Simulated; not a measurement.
## YOF (P4/nmm):H_i (+1), local modes and isotope shifts

Which modes are local to H_i in YOF (P4/nmm), and how do they shift with mass?

Method: plane-wave PAW DFT, LDA; finite-displacement force constants among the atoms nearest to a defect, the others at rest.

## 1. The structure

The cell holds 49 atoms: 16 Y, 16 O, 16 F and 1 H. Cell: a = 7.541 Å, b = 7.541 Å, c = 10.711 Å, α = 90.0°, β = 90.0°, γ = 90.0°. It derives from YOF (space group P4/nmm). Nearest the centre at fractional (0.612, 0.500, 0.703): H49 at 0.14 Å, O45 at 0.88 Å, O46 at 2.14 Å, Y43 at 2.14 Å, O34 at 2.15 Å, F48 at 2.31 Å, Y44 at 2.31 Å, Y32 at 2.32 Å. The cell carries charge +1.

As a file:

```xyz
49
Lattice="7.5415 0.0000 0.0000 0.0000 7.5415 0.0000 0.0000 0.0000 10.7107" Properties=species:S:1:pos:R:3 pbc="T T T"
Y     1.8718   -0.0041    3.8066
Y     0.0136    1.8748    1.5575
O     0.0002   -0.0040    2.6784
O     1.8945    1.8757    2.6852
F     1.8925    1.8874   -0.0012
F     0.0121   -0.0043   -0.0041
Y     1.8614   -0.0039    9.2071
Y    -0.0246    1.8860    6.8892
O    -0.0200   -0.0040    8.0402
O     1.9013    1.8964    8.0405
F     1.8731    1.8963    5.3641
F     0.0260   -0.0040    5.3704
Y     1.8957    3.7667    3.8143
Y     0.0136    5.6587    1.5574
O     0.0127    3.7667    2.6817
O     1.8944    5.6577    2.6852
F     1.8930    5.6459   -0.0014
F     0.0529    3.7667   -0.0008
Y     1.8701    3.7668    9.2026
Y    -0.0245    5.6474    6.8893
O     0.0126    3.7668    8.0775
O     1.9013    5.6371    8.0405
F     1.8730    5.6369    5.3642
F    -0.0463    3.7665    5.3866
Y     5.6721   -0.0040    3.8081
Y     3.7744    1.8713    1.5432
O     3.7785   -0.0041    2.6844
O     5.6622    1.8864    2.6779
F     5.6958    1.8790    0.0038
F     3.7832   -0.0038   -0.0136
Y     5.6514   -0.0040    9.1833
Y     3.7109    1.7568    6.8225
O     3.7606   -0.0040    8.0291
O     5.6086    1.9377    8.0324
F     5.6387    1.8289    5.3669
F     3.7189   -0.0042    5.3509
Y     5.6543    3.7669    3.8116
Y     3.7744    5.6622    1.5432
O     3.7679    3.7668    2.6549
O     5.6623    5.6472    2.6778
F     5.6953    5.6540    0.0038
F     3.7952    3.7662   -0.0750
Y     5.7759    3.7667    9.3242
Y     3.7109    5.7767    6.8226
O     3.8197    3.7667    7.9125
O     5.6086    5.5957    8.0324
F     5.6388    5.7045    5.3669
F     3.8142    3.7666    5.3635
H     4.6555    3.7670    7.3962
```

The cell's shortest repeat is 7.5 Å.

## 2. Vibrational modes, charge +1

Forces under small displacements give the force constants. A mode that lives on the defect needs only the atoms around it, at up to six displacements each.

The 14 atoms nearest to the defect's light atom are displaced in turn, the others stay at rest.

The choice cuts a shell of neighbours at 3.39 Å, so modes on the outermost atoms depend on the cut, which can also split degenerate modes.

The input, phon.qp1.n14/input.yaml:

```yaml
crystal:
  lattice:
    - [7.54145302, 0.0, 0.0]
    - [0.0, 7.54145302, 0.0]
    - [0.0, 0.0, 10.71065542]
  atoms:
    - { symbol: "Y", position: [0.24820252033, -0.0005380364, 0.35540008358] }
    - { symbol: "Y", position: [0.00179851131, 0.24860200114, 0.14541540903] }
    - { symbol: O, position: [2.809352e-05, -0.00052894719, 0.25007316304] }
    - { symbol: O, position: [0.25120587294, 0.24872232177, 0.25070793551] }
    - { symbol: F, position: [0.25094921054, 0.25026783063, -0.00010960409] }
    - { symbol: F, position: [0.00160791479, -0.00057610372, -0.00038405567] }
    - { symbol: "Y", position: [0.24682712367, -0.0005230102, 0.85961901128] }
    - { symbol: "Y", position: [-0.00326654125, 0.25008686364, 0.64321255363] }
    - { symbol: O, position: [-0.00265496905, -0.00053519819, 0.75066989118] }
    - { symbol: O, position: [0.25211513099, 0.25146715789, 0.75070226097] }
    - { symbol: F, position: [0.24836975651, 0.25144820128, 0.50082133246] }
    - { symbol: F, position: [0.00344591238, -0.00053426626, 0.50140846258] }
    - { symbol: "Y", position: [0.25136540849, 0.49946159445, 0.35612492226] }
    - { symbol: "Y", position: [0.00180565395, 0.75034320006, 0.14540876073] }
    - { symbol: O, position: [0.00167938653, 0.49947006141, 0.25038140197] }
    - { symbol: O, position: [0.25119790957, 0.75021489414, 0.25070124252] }
    - { symbol: F, position: [0.25100971762, 0.74864342537, -0.00012816931] }
    - { symbol: F, position: [0.00701686089, 0.49946376599, -7.201717e-05] }
    - { symbol: "Y", position: [0.24797437608, 0.49947546762, 0.85920341356] }
    - { symbol: "Y", position: [-0.00324558454, 0.74884436517, 0.6432199294] }
    - { symbol: O, position: [0.00167730868, 0.49947547676, 0.75415246617] }
    - { symbol: O, position: [0.25211836122, 0.7474854819, 0.75070451723] }
    - { symbol: F, position: [0.24835924454, 0.74745165006, 0.5008247564] }
    - { symbol: F, position: [-0.00614096685, 0.499443735, 0.502915768] }
    - { symbol: "Y", position: [0.75211776578, -0.00053219656, 0.35554773221] }
    - { symbol: "Y", position: [0.50048164025, 0.24813963756, 0.14407994892] }
    - { symbol: O, position: [0.50103420136, -0.00053767125, 0.25062878067] }
    - { symbol: O, position: [0.75081137066, 0.25013331451, 0.25002351135] }
    - { symbol: F, position: [0.75526836494, 0.24915430022, 0.0003539657] }
    - { symbol: F, position: [0.50164894123, -0.00050947198, -0.00127321766] }
    - { symbol: "Y", position: [0.74938234387, -0.00053227577, 0.85739422636] }
    - { symbol: "Y", position: [0.49206190625, 0.23294921313, 0.63697992742] }
    - { symbol: O, position: [0.4986598435, -0.00052953261, 0.74963454598] }
    - { symbol: O, position: [0.74370816617, 0.25693378758, 0.74994560789] }
    - { symbol: F, position: [0.74769267485, 0.24251095489, 0.50108113533] }
    - { symbol: F, position: [0.49313383601, -0.00055731815, 0.49958806024] }
    - { symbol: "Y", position: [0.74976090242, 0.49948730037, 0.35587076132] }
    - { symbol: "Y", position: [0.50048163993, 0.75080771744, 0.14407968377] }
    - { symbol: O, position: [0.49962829844, 0.49948060656, 0.24787154339] }
    - { symbol: O, position: [0.75082339183, 0.74881926147, 0.25001568665] }
    - { symbol: F, position: [0.75520216263, 0.7497175254, 0.00035843274] }
    - { symbol: F, position: [0.50324568615, 0.499402669, -0.00700222084] }
    - { symbol: "Y", position: [0.76588929579, 0.4994638877, 0.87055220971] }
    - { symbol: "Y", position: [0.4920622674, 0.76599044375, 0.63698846207] }
    - { symbol: O, position: [0.50649555192, 0.49946458408, 0.73874787241] }
    - { symbol: O, position: [0.74369893524, 0.74199351487, 0.74994920234] }
    - { symbol: F, position: [0.74770527114, 0.75641945563, 0.50107819893] }
    - { symbol: F, position: [0.50576709382, 0.49944762177, 0.50076169024] }
    - { symbol: H, position: [0.61732384477, 0.49950787482, 0.69054513911] }
  host:
    repeats: [2, 2, 2]
    atoms:
      - { symbol: "Y", position: [0.5, 0.0, 0.71316734] }
      - { symbol: "Y", position: [0.0, 0.5, 0.28683266] }
      - { symbol: O, position: [0.0, 0.0, 0.5] }
      - { symbol: O, position: [0.5, 0.5, 0.5] }
      - { symbol: F, position: [0.5, 0.5, 0.0] }
      - { symbol: F, position: [0.0, 0.0, 0.0] }
total_charge: 1
basis:
  ecutwfc: 420
  xc_grid: 2
hamiltonian:
  xc: lda
kpoints:
  mp_grid: { grid: [1, 1, 1] }
scf:
  occupations: { method: fermi_dirac, width: 0.01 }
  max_iter: 100
output: {}
checkpoint:
  read: "../qp1.relax_smeared.run"
  write: "../phon.qp1.n14.run"
  compress: false
  write_wavefunctions: false
  write_every: 100000
phonons:
  supercell: [1, 1, 1]
  displaced_sites: [18, 20, 21, 31, 33, 34, 41, 42, 43, 44, 45, 46, 47, 48]
```

Command:

```sh
> dft run input.yaml --threads 4 --pin off --max-ram 7536MiB --backend cpu --events-out ev --progress --plain --runs-dir out
```

Numbers of over 12 decimals in the logs are rounded to 6 here.

The program printed:

```text
[... repeated set-up lines and file paths are left out, and long positions are rounded to six places ...]
Engine: dft, x86_64-unknown-linux-gnu
Pseudopotentials: kind: paw
Pseudopotential: Y, paw, valence charge 11, recommended cutoff 420 eV (normal), Y.paw
Pseudopotential: O, paw, valence charge 6, recommended cutoff 420 eV (normal), O.paw
Pseudopotential: F, paw, valence charge 7, recommended cutoff 420 eV (normal), F.paw
Pseudopotential: H, paw, valence charge 1, recommended cutoff 420 eV (normal), H.paw
Functional definition: SPW92
  exchange = slater_x
  correlation = pw_c
Crystal: 49 atoms, lattice volume = 609.153 Å³
Basis set: ecut = 420 eV, 11907 PW (Γ), exchange–correlation on 108×108×144 points (8 copies of the dense FFT grid, shifted against one another)
Bands: 241, of which v1, the nominal top of the filled ones, is band 192 counted from 1 (191 counted from 0)
Symmetry: 1 space group operations
k-points: 1
Non-local potential: Y, projectors of the file, l = 0: 3, l = 1: 2, l = 2: 2, l = 3: 1
Non-local potential: O, projectors of the file, l = 0: 2, l = 1: 2, l = 2: 1
Non-local potential: F, projectors of the file, l = 0: 2, l = 1: 2, l = 2: 1
Non-local potential: H, projectors of the file, l = 0: 2, l = 1: 1
PAW form: soft (Blöchl's): semilocal exchange-correlation on the pseudo side does not see the compensation charge
PAW frozen core: Y, regenerated for the run's functional, and the local potential with it (the file was generated under x = pbe(κ = 0.804, μ = 0.219515), c = pbe(β = 0.066725))
PAW frozen core: O, regenerated for the run's functional, and the local potential with it (the file was generated under x = pbe(κ = 0.804, μ = 0.219515), c = pbe(β = 0.066725))
PAW frozen core: F, regenerated for the run's functional, and the local potential with it (the file was generated under x = pbe(κ = 0.804, μ = 0.219515), c = pbe(β = 0.066725))
PAW one-centre angular grid: Y, 590 points (default); XC on 64 Gauss nodes
PAW one-centre angular grid: O, 110 points (default); XC on 64 Gauss nodes
PAW one-centre angular grid: F, 110 points (default); XC on 64 Gauss nodes
PAW one-centre angular grid: H, 110 points (default); XC on 64 Gauss nodes
Initial density: read from a saved state, or passed on in memory by an earlier SCF of this step, an earlier step, the calling program or the single point that the run made first
Stability of the state it starts from, as read at its close in the unpolarized treatment: not read negative (Ritz values of 1 − χ₀K, real part plus size of imaginary part, from 1.0 to 1.4, by its mixing steps under no symmetry)
Initial wavefunctions: those read from a saved state, or passed on in memory by an earlier step or the calling program
Functional: x = slater, c = lda
iter 1 solved again at ethr=1.17e-11 eV; its pass at ethr=3.10e-3 eV (dr2=4.50e-8 eV) is discarded
SCF iter   1: F=—  HF=-81643.717708 eV  |F-HF|=—  |Δ(HF+E_count)|=         —  Δρ=2.88e-6  dr2=4.49e-8  ethr=1.17e-11  ⟨swp⟩=2.0  Hψ=675  notcnv=0
preconditioner: auto → Resta (q_TF=auto, 2.526 Å⁻¹)  ε∞=3.8  [insulator: Δε(μ)=4.768 eV  Ē_g=16.966 eV  σ=0.010 eV  W_gap=1.00  n_scr=156 (ndim 8)  ℏωp=28.2 eV  f_vac=0.056  D(μ)=0.00/eV (n_scr^D=0)  ε∞_Penn≈3.8]
SCF iter   2: F=—  HF=-81643.717708 eV  |F-HF|=—  |Δ(HF+E_count)|=   2.65e-9  Δρ=1.44e-6  dr2=1.42e-8  ethr=1.17e-11  ⟨swp⟩=2.0  Hψ=348  notcnv=0
SCF iter   3: F=—  HF=-81643.717708 eV  |F-HF|=—  |Δ(HF+E_count)|=  3.20e-10  Δρ=8.30e-7  dr2=4.90e-9  ethr=3.70e-12  ⟨swp⟩=2.0  Hψ=348  notcnv=0
SCF iter   4: F=—  HF=-81643.717708 eV  |F-HF|=—  |Δ(HF+E_count)|=  2.47e-10  Δρ=1.93e-7  dr2=1.85e-10  ethr=1.28e-12  ⟨swp⟩=2.0  Hψ=349  notcnv=0
SCF iter   5: F=-81643.717708 eV  HF=-81643.717708 eV  |F-HF|=8.73e-11  |Δ(HF+E_count)|=    0.00e0  Δρ=1.12e-7  dr2=5.85e-11  ethr=1.00e-12  ⟨swp⟩=5.0  Hψ=772  notcnv=0
SCF 1 converged in 5 iterations: F = -81643.717708 eV  dr2 = 5.85e-11
[...]
SCF 9 converged in 4 iterations: F = -81643.717660 eV  dr2 = 3.37e-12
[...]
SCF 10 converged in 9 iterations: F = -81643.717662 eV  dr2 = 2.93e-12
[...]
SCF 11 converged in 4 iterations: F = -81643.717666 eV  dr2 = 4.10e-12
[...]
SCF 12 converged in 9 iterations: F = -81643.717653 eV  dr2 = 2.70e-12
[...]
SCF 13 converged in 4 iterations: F = -81643.717668 eV  dr2 = 4.71e-12
[...]
SCF 14 converged in 9 iterations: F = -81643.717670 eV  dr2 = 6.39e-13
[...]
SCF 81 converged in 4 iterations: F = -81643.717669 eV  dr2 = 3.07e-12
[...]
SCF 82 converged in 9 iterations: F = -81643.717668 eV  dr2 = 2.77e-12
[...]
SCF 83 converged in 4 iterations: F = -81643.717671 eV  dr2 = 4.17e-12
[...]
SCF 84 converged in 9 iterations: F = -81643.717643 eV  dr2 = 1.74e-12
[...]
SCF 85 converged in 4 iterations: F = -81643.717664 eV  dr2 = 4.34e-12
SCF converged after 5 iterations
Free energy (F): -81643.717708 eV
Harris-Foulkes:  -81643.717708 eV  (|F-HF|=8.73e-11)
Internal energy: -81643.717708 eV  (E = F + TS)
E sigma→0 (E₀):  -81643.717708 eV
Fermi energy:    11.057826 eV
--- Per-component energies (eV) ---
  E_band       = -1588.220279
  E_kinetic    = 11042.880094
  E_local      = -21684.825329  (includes V_loc(G=0)·N_el)
  E_nonlocal   = 2870.454376
  E_hartree    = 7552.126660
  E_xc         = -5203.699890
  E_vxc        = -6347.354204  (∫ρ·V_xc dr)
  E_paw        = -48950.546433  (= ΣΔE_a)
  E_vpaw       = -2573.700925  (= ΣTr[D̂ρ^β])
  E_aug_tail   = 0.072322  (compensation charges beyond the density's cutoff)
  E_ewald      = -27278.815651
  E_core_change = 8.636144  (= ΣΔE_core)
  E_smearing   = -0.000000  (= −TS)
  E_closure    = 0.000000  (closes the sum)
  E_deformation_potential = 18.955813  (in the stress; not in F)
  Σ components = -81643.717708   (vs F -81643.717708, Δ=0.00e0)
--- Forces (eV/Å), atoms counted from 1 ---
  atom   1  Y      0.00232007     0.00038749     0.00008227
  atom   2  Y      0.00008625     0.00148625    -0.00326437
  [... 18 atoms left out ...]
  atom  21  O     -0.00002547    -0.00046071    -0.00114708
  [... 10 atoms left out ...]
  atom  32  Y     -0.00062889     0.00351357     0.00644616
  [... 1 atom left out ...]
  atom  34  O     -0.00030239    -0.00247103    -0.00076085
  [... 8 atoms left out ...]
  atom  43  Y     -0.00249654    -0.00070795    -0.00432133
  atom  44  Y     -0.00103127    -0.00299076     0.00577647
  atom  45  O      0.00766121     0.00000019    -0.00078282
  atom  46  O      0.00020597     0.00232461    -0.00138294
  atom  47  F     -0.00084844     0.00204757     0.00034212
  atom  48  F      0.00581786     0.00054409    -0.00354333
  atom  49  H     -0.00513283    -0.00048678     0.00098554
  max |Σ_I F_I| component: 1.57e-6 eV/Å
--- Band table (eV) ---
  k-point 0: bands = ["-31.2137", "-31.1709", "-31.0496", "-31.0144", [... 233 left out ...] "16.3755", "16.3854", "16.4864", "16.8372"]
--- Phonons: 84 displaced members + reference (amplitude 0.0025 Å, Σ member SCF iterations 556) ---
  symmetry images taken by strict's conditions (phonons.symmetry_images: auto; settled by no image being taken that strict refuses)
  force constants formed among 14 of 49 sites (Y 18, O 20, O 21, Y 31, O 33, F 34, F 41, Y 42, Y 43, O 44, O 45, F 46, F 47, H 48); the other 35 at rest. The modes move the named sites alone.
  the frequencies, the zero-point energy and the sums are of the block with the acoustic sum rule laid on its rows. Row sums over every site: 5.4e-4 eV/Å² at the most
  transpose residual: 4.7e-4 eV/Å²
  largest component of a force at the reference: 7.7e-3 eV/Å on a named site, 6.9e-3 eV/Å on a site at rest
  frequencies among the named sites at Γ of the cell (cm⁻¹): 121.26 126.31 156.59 162.63 163.84 166.65 171.15 183.53 193.24 204.07 213.16 219.62 226.82 232.47 233.19 235.28 248.77 267.80 276.88 281.72 284.60 288.32 296.28 305.79 328.41 330.95 371.39 382.58 [...]
  unstable modes among the named sites: 0
  frequencies as built, with no sum rule (cm⁻¹): 121.26 126.31 156.59 162.63 163.84 166.65 171.15 183.52 193.24 204.07 213.16 219.61 226.82 232.46 233.19 235.28 248.77 267.80 276.88 281.72 284.60 288.31 296.28 305.79 328.41 330.94 371.39 382.58 397.49 406.90 [...]
  zero-point energy: 1.065212 eV/cell   skipped modes (ω ≤ 0): 0
  not written: the harmonic force-constant file, the file of eigenvectors (these modes' are written with the force constants), the density of states and the dispersion, which are of every site
```

It took 2.5 min on 4 threads of Intel Xeon Platinum 8488C (Sapphire Rapids), shared host; peak memory 0.91 GiB; 8.6 min of CPU time.

In the SCF lines HF is the Harris–Foulkes energy and dr2 the Hartree energy of the density residual, in eV; the loop may stop once dr2 is under the threshold and the program's other checks hold. Hψ counts applications of the Hamiltonian.

Frequencies (cm⁻¹): 121, 126, 157, 163, 164, 167, 171, 184, 193, 204, 213, 220, 227, 232, 233, 235, 249, 268, 277, 282, 285, 288, 296, 306, 328, 331, 371, 383, 398, 407, 415, 429, 466, 479, 497, 512, 517, 553, 576, 802, 999, 3462.

The highest modes, neighbours within 0.3 cm⁻¹ together, with the atoms that hold the largest share of the mass-weighted motion:

| mode (cm⁻¹) | modes | mostly on | share |
| --- | --- | --- | --- |
| 3462 | 1 | H49 | 0.94 |
| 999 | 1 | H49 | 0.97 |
| 802 | 1 | H49 | 0.92 |
| 576 | 1 | 5 O atoms | 0.97 |
| 553 | 1 | 5 O atoms | 0.98 |
| 517 | 1 | 5 O atoms | 0.95 |
| 512 | 1 | 5 O atoms | 0.97 |
| 497 | 1 | 5 O atoms | 0.94 |
| 479 | 1 | 5 O atoms | 0.95 |
| 466 | 1 | 4 O atoms | 0.95 |
| 429 | 1 | 4 O atoms | 0.85 |
| 415 | 1 | 5 O atoms | 0.87 |

Displacements in the mode at 3462 cm⁻¹, the longest set to 1:

| atom | x | y | z |
| --- | --- | --- | --- |
| H49 | -0.85 | 0.00 | 0.53 |
| O45 | 0.05 | 0.00 | -0.03 |

The same force constants with one atom's mass changed (harmonic; one of equivalent atoms and modes; a selection: the three modes with most weight on each atom were tried, and rows pass where the shift fits the atom's share). 0.113 u is the muon, whose zero-point motion makes the harmonic value poor.

| atom | mass (u) | new mass (u) | mode (cm⁻¹) | with the new mass (cm⁻¹) | old over new |
| --- | --- | --- | --- | --- | --- |
| H49 | 1.008 | 0.113 | 3462 | 10044 | 0.345 |
| H49 | 1.008 | 0.113 | 999 | 2946 | 0.339 |
| H49 | 1.008 | 0.113 | 802 | 2316 | 0.346 |
| H49 | 1.008 | 2.014 | 3462 | 2523 | 1.372 |
| H49 | 1.008 | 2.014 | 999 | 717 | 1.393 |
| H49 | 1.008 | 2.014 | 802 | 594 | 1.350 |
| H49 | 1.008 | 3.016 | 3462 | 2121 | 1.632 |
| H49 | 1.008 | 3.016 | 999 | 602 | 1.659 |
| O46 | 15.999 | 17.999 | 553 | 544 | 1.016 |
| O46 | 15.999 | 17.999 | 415 | 408 | 1.016 |
| O45 | 15.999 | 17.999 | 383 | 373 | 1.025 |
| O45 | 15.999 | 17.999 | 328 | 321 | 1.022 |
| O45 | 15.999 | 17.999 | 306 | 301 | 1.016 |

## 3. Fewer atoms displaced

How many atoms must move for the mode to settle, and what does each cost?

The input phon.qp1.n1/input.yaml has the atoms of phon.qp1.n14/input.yaml; these sections differ:

```yaml
checkpoint:
  read: "../qp1.relax_smeared.run"
  write: "../phon.qp1.n1.run"
  compress: false
  write_wavefunctions: false
  write_every: 100000
phonons:
  supercell: [1, 1, 1]
  displaced_sites: [48]
```

The program printed:

```text
[...]
Crystal: 49 atoms, lattice volume = 609.153 Å³
Basis set: ecut = 420 eV, 11907 PW (Γ), exchange–correlation on 108×108×144 points (8 copies of the dense FFT grid, shifted against one another)
Bands: 241, of which v1, the nominal top of the filled ones, is band 192 counted from 1 (191 counted from 0)
[... 1 set-up line as in the run before ...]
k-points: 1
[...]
--- Band table (eV) ---
[...]
force constants formed among 1 of 49 sites (H 48); the other 48 at rest. The modes move the named sites alone.
[...]
transpose residual: 4.7e-4 eV/Å²
[...]
frequencies among the named sites at Γ of the cell (cm⁻¹): 773.98 986.78 3356.82
  unstable modes among the named sites: 0
  frequencies as built, with no sum rule (cm⁻¹): 773.97 986.74 3356.82
  zero-point energy: 0.317249 eV/cell   skipped modes (ω ≤ 0): 0
[...]
[key lines of the parts left out:]
SCF converged after 5 iterations
Free energy (F): -81643.717708 eV
Fermi energy:    11.057826 eV
```

It took 13 s on 4 threads; peak memory 0.89 GiB; 42 s of CPU time.

The three highest modes against the number of displaced atoms:

| atoms | modes (cm⁻¹) | time |
| --- | --- | --- |
| 1 | 3357, 987, 774 | 13 s |
| 2 | 3462, 988, 774 | 23 s |
| 4 | 3462, 990, 788 | 50 s |
| 8 | 3462, 998, 801 | 90 s |
| 14 | 3462, 999, 802 | 2.5 min |

## 4. Summary of results

| Property | Result |
| --- | --- |
| atoms displaced | 14 |
| highest modes | 3462, 999, 802, 576 cm⁻¹ |
| highest mode lies on | H49, share 0.94 |

In words: The highest mode among the displaced atoms lies at 3462 cm⁻¹, with a share of 0.94 on H49. More than 3 % above the host's highest zone-centre mode (618 cm⁻¹, from a linear-response run of the host's unit cell, which may be at another functional or a lower cutoff, so it is good to some per cent) lie 3462 cm⁻¹ (H49), 999 cm⁻¹ (H49), 802 cm⁻¹ (H49). A mode above the host's spectrum can't spread into the crystal, and holding atoms can only lower the highest mode, so that one is local unless the host has higher modes off the zone centre. In the relaxed cell the nearest neighbours of H49 are O45 at 0.98 Å, O46 at 2.16 Å and O34 at 2.16 Å. Deuterium moves the 3462 cm⁻¹ mode to 2523 cm⁻¹, a ratio of 1.372 against √2 = 1.414 for a hydrogen on a fixed wall. These values are harmonic: anharmonicity lowers a free stretch of hydrogen by some per cent, and for hydrogen in a short hydrogen bond or a bridge it is much larger. The highest mode is within 1 % of its last value from 2 atoms on, at 23 s against 2.5 min. Limits: harmonic modes at zero temperature, the far atoms held, one cell of 49 atoms sampled at the zone centre, and LDA's own bond lengths, which move frequencies by a few per cent.

[Logs are printed without paths, hosts, clocks, repeated set-up lines and the standing remarks that a program may print on its own settings, such as how far it seeks lower states.]

[Hosts, paths, dates, database ids (printed as entryN), source tags and the programs' standing remarks are cut or masked in the printed files.]

[For some hosts the program warned that the k-mesh of the response run may be too coarse for force constants and the static dielectric constant; such warnings are not shown here.]
